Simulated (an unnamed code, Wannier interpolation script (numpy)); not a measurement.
# Strain and the Hall conductivities of MnO, part 2 of 2

How sensitive is the Hall response of MnO to the lattice?

unnamed code; PBE, plane waves, spinors with spin–orbit coupling; Wannier interpolation.

So far. Step 5 (Self-consistent run, the unnamed code): The run ends ferromagnetic, in the typed pattern. Step 6 (Overlaps and projections): The run wrote the overlaps, projections and energies for the next step.

## (7) Berry-phase sums

Level of this step: Wannier interpolation of PBE plane-wave DFT on spinors with spin-orbit coupling, norm-conserving fully relativistic potentials; rigid bands, intrinsic parts; majority spin along the axis (Wannier interpolation script (numpy)).

The script again builds its own model from the overlaps and sums it.

berry.in

```
seed = w
model = projections
fermi_energy = 12.85181
temperature = 300
threads = 2
electrons = 13
moments = 0.000 0.000 4.169  0.000 0.000 0.653
meshes = 25 25 25  55 55 55  80 80 80
reduce_mesh = true
outer_window = -7.24 24.57
frozen_window = -7.24 14.37
subspace_iterations = 15
spread_steps = 150
start = atomic
broadening = 0.1
plane = -0.5 -0.0 -0.5  1 0 0  0 0 1
plane_points = 61
node_window = 0.2
node_mesh = 14
tight_binding_limit = true
bands_file = bands.tsv
path = 0 0 0  0.5 0 0.5  0.625 0.25 0.625  0.375 0.375 0.75  0 0 0  0.5 0.5 0.5
check_window = 1.5
```

Run with:

```sh
$ python berry.py berry.in
```

Numbers of over 12 decimals in the logs are rounded to 6 here.

Output:

```text
Wannier interpolation of Berry-phase quantities

 bands 33, functions 20, k-points 125 (5 5 5), neighbours 8
 states in the outer window: 20 to 24; frozen: 13 to 18
 subspace: Omega_I = 14.0054 A^2 after 15 iterations; least singular value of the projections 4.21e-01; spread descent 15 steps; share on the trial orbitals 0.9949
 total spread 16.2567 A^2
   n      centre (A)                     spread (A^2)
   1    0.0000    0.0000    0.0000     2.1047
   2    0.0000    0.0000    0.0000     2.5365
   3    0.0000    0.0000    0.0000     0.5046
   4    0.0000    0.0000    0.0000     0.5452
   5    0.0000    0.0000    0.0000     0.5732
   6    0.0000    0.0000    0.0000     0.7336
[...]
sums are averaged over 16 operations of the point group (8 with time reversal)
 Fermi level of the model for 13 electrons at 300 K: 12.8264 eV (-25 meV from the typed one)

 bands on the path within 1.5 eV of the Fermi level: miss against the run's own, r.m.s. 37.3 meV, largest 193 meV (348 levels)
 model ready after 10 s

 anomalous Hall conductivity at the Fermi level (S/cm)
   mesh            T = 0: yz          zx          xy    |  T: yz          zx          xy       seconds   points summed
   25   25   25          0.0         0.0         5.5  |         0.0         0.0        18.1      10.6     15625
   55   55   55          0.0         0.0       498.8  |         0.0         0.0      -132.9      10.8     15750
   80   80   80          0.0         0.0        10.1  |         0.0         0.0       -65.4      30.0     43625
 mesh 25 25 25: spin Hall z:xy x:yz y:zx      -6.4      -3.4      -3.4; orbital    -314.7    -317.8    -316.9; Nernst   0.000   0.000  -0.015
 mesh 55 55 55: spin Hall z:xy x:yz y:zx      -4.8      -3.5      -3.4; orbital    -325.1    -327.0    -326.1; Nernst   0.000   0.000  -0.597
 mesh 80 80 80: spin Hall z:xy x:yz y:zx      -4.9      -3.4      -3.4; orbital    -320.8    -321.0    -321.5; Nernst   0.000   0.000  -0.359
 without the off-diagonal position elements, mesh 55 55 55, at T:         0.0         0.0      -132.2
 largest part removed by the averaging on the shifted mesh 25 25 25 (noise of model and mesh): ahc 12, shc 1, ohc 28

 at the Fermi level, T = 300 K: states below 13.000, density of states 0.919 /eV a cell
 anomalous Nernst conductivity yz zx xy (A/(m K)):     0.000     0.000    -0.359
 plasma energies xx yy zz (eV):    2.729    2.729    2.723
 spin moment of the model (muB):    0.000    0.000    4.886
 orbital moment about the atoms (muB):   0.0000   0.0000   0.0043
 spin Hall conductivity ((hbar/e) S/cm); rows current, columns field
   x         0.0        0.0        0.0
             0.0        0.0       -3.4
             0.0        3.4        0.0
   y         0.0        0.0        3.4
             0.0        0.0        0.0
            -3.4        0.0        0.0
   z         0.0       -4.9        0.0
             4.9        0.0        0.0
             0.0        0.0        0.0
 orbital (atom-centred) Hall conductivity ((hbar/e) S/cm); rows current, columns field
   x         0.0        0.0        0.0
             0.0        0.0     -321.0
             0.0      321.5        0.0
   y         0.0        0.0      321.0
             0.0        0.0        0.0
          -321.5        0.0        0.0
   z         0.0     -320.8        0.0
           320.8        0.0        0.0
             0.0        0.0        0.0
[...]
curvature map on 61 x 61 points: largest |Omega| x y z (A^2)      141.7      143.1      142.3

 touching points of neighbouring bands within 0.2 eV: 0 found (1 s; the search isn't exhaustive)
    k (fractional)              lower band  E-EF (eV)  Chern number

 done after 74 s
```

Elapsed: 74 s, on 2 threads of Arm Neoverse N1, shared host; peak memory 0.22 GiB.

Counting electrons on the dense mesh moves the Fermi energy by -25 meV from the typed one; the mesh and smearing of the self-consistent run and the miss of the model all enter. All sums of the script use the moved value.

The model follows the run's bands within 1.5 eV of the Fermi energy to 37 meV r.m.s. and 193 meV at worst, inside the 50 and 400 meV that were set as limits.

On the meshes from coarse to fine the Hall conductivity along the spin axis at 300 K reads 18, -133 and -65 S/cm. The last step changes it by about 103 %, so the sum is not converged.

On the meshes from coarse to fine the spin Hall component z:xy at 300 K reads -6, -5 and -5 (hbar/e) S/cm. The value is small.

## (8) The other members

The remaining members follow the same steps, on meshes that follow the cell. Their meshes and the values on the three meshes of the zone sum are listed; a run whose values don't stand shows the reason.

```tsv
run	SCF mesh	Wannier mesh	finest sum	net moment (μB)	Hall value where the run is magnetic, else spin Hall, on the three meshes
axial strain +0.020	8×8×8	5×5×5	80×80×80	4.85	9, 5, 7
volume strain -0.060	8×8×8	5×5×5	85×85×85	4.68	15, -197, -48
axial strain +0.080	8×8×8	5×5×5	80×80×80	4.71	-5, -5, -5
```

## (9) Trends

```tsv
run	Hall conductivity along the spin axis (S/cm)	spin Hall conductivity ((hbar/e) S/cm)	miss along the path near the Fermi energy, r.m.s. (eV)	core-minutes
unstrained	-86	-6	0.0237	5.9
volume strain +0.030	-65	-5	0.0373	5.9
axial strain +0.020	7	-7	0.0226	6.9
volume strain -0.060	-48	-12	0.0234	5.8
axial strain +0.080	-5	-3	0.0349	9.3
```

The runs together. The anomalous Hall conductivity by shift of the Fermi energy, zero at the neutral filling:

```tsv
shift of the Fermi energy (eV)	unstrained (S/cm)	volume strain +0.030 (S/cm)	axial strain +0.020 (S/cm)	volume strain -0.060 (S/cm)	axial strain +0.080 (S/cm)
-1.50	-118	-93.4	-41.3	-73.7	-62.4
-1.40	-121	-88.2	20.9	-84.7	25.4
-1.25	-93.4	-74.2	6.7	-88.2	-6
-1.15	-76.6	-78.3	12.7	-130	-46.9
-1.00	-98.5	-103	33.2	-62	98.9
-0.90	-102	-102	30.3	-95.9	43.2
-0.80	-109	-105	-2.1	-183	25.8
-0.65	-121	-126	-31.4	-96.8	14.4
-0.55	-130	-133	-16.4	-108	9.1
-0.40	-124	-126	10.3	-107	3.3
-0.30	-94.8	-106	-103	-113	0.4
-0.20	-55.9	-86.9	12.4	-108	-1.9
-0.05	-97.3	-80.9	20.1	-80.4	-4.5
0.00	-85.6	-65.4	7.1	-48.3	-5.1
0.05	-58.8	-33.3	1.5	-20.8	-5.7
0.20	-4.5	-3.2	-3.9	-34.6	-6.3
0.30	-4.6	-3.8	-4.8	-8.6	-7.6
0.40	-5.5	-4.5	-5.8	-8.3	-11.6
0.55	-7.1	-5.9	-7.4	-14.6	14.5
0.65	-9	-7.1	-9.1	-36.1	35
0.80	-22.7	-14.2	-7.4	-58.4	27.1
0.90	-57.4	-30.6	-70	-63.7	-23
1.00	-37.7	-83.2	-97.2	-68.4	-76.7
1.15	-73.8	21.2	-81.6	-22.8	-29.5
1.25	-96.2	-58.3	-114	-30.1	15.2
1.40	-144	-74	-62.9	-51.8	-26.7
1.50	-118	-126	-68.7	-27.5	-102
```

## (10) Outcome

- Hall conductivity along the spin axis, unstrained: -86 S/cm, in doubt
- Hall conductivity along the spin axis, volume strain +0.030: -65 S/cm, in doubt
- Hall conductivity along the spin axis, axial strain +0.020: 7 S/cm
- Hall conductivity along the spin axis, volume strain -0.060: -48 S/cm, in doubt
- Hall conductivity along the spin axis, axial strain +0.080: -5 S/cm

In words: The Hall conductivity along the spin axis spans -86 to 7, but some of these values are in doubt, so no trend is shown. Atoms moved with the cell and were not relaxed. In doubt for unstrained: the Hall value (not converged in the mesh). In doubt for volume strain +0.030: the Hall value (not converged in the mesh). In doubt for volume strain -0.060: the Hall value (not converged in the mesh). The net moments of the self-consistent runs, an atom, are 2.42 μB (unstrained), 2.44 μB (volume strain +0.030), 2.42 μB (axial strain +0.020), 2.34 μB (volume strain -0.060) and 2.36 μB (axial strain +0.080). The last mesh step of the sums reaches 148 S/cm, and differences under that aren't resolved. Some of the Wannier steps also ran the program's own minimisation, which adds to their cost and isn't used in the sums. Axial strain changes the main axis by the stated share at fixed volume. Only the intrinsic part is computed; wherever there are carriers, scattering adds side-jump and skew parts of either sign. The typed magnetic state was kept; it was not shown to be the lowest, and a real sample may order otherwise. Without a Hubbard U, semilocal functionals describe the d shells of such compounds poorly.

[Logs and program files are shortened in this print: banners, set-up blocks, solver, clock and traceback lines can be left out without a mark of their own.]

[Logs are printed without paths, hosts, clocks, repeated set-up lines and the standing remarks that a program may print on its own settings, such as how far it seeks lower states.]

[Hosts, paths, dates, database ids (printed as entryN), source tags and the programs' standing remarks are cut or masked in the printed files.]

[Where a cell is said to come from a database of computed structures, the database is the Materials Project.]

[Lattice constants of own cells that a recipe calls measured were typed without a cited source.]
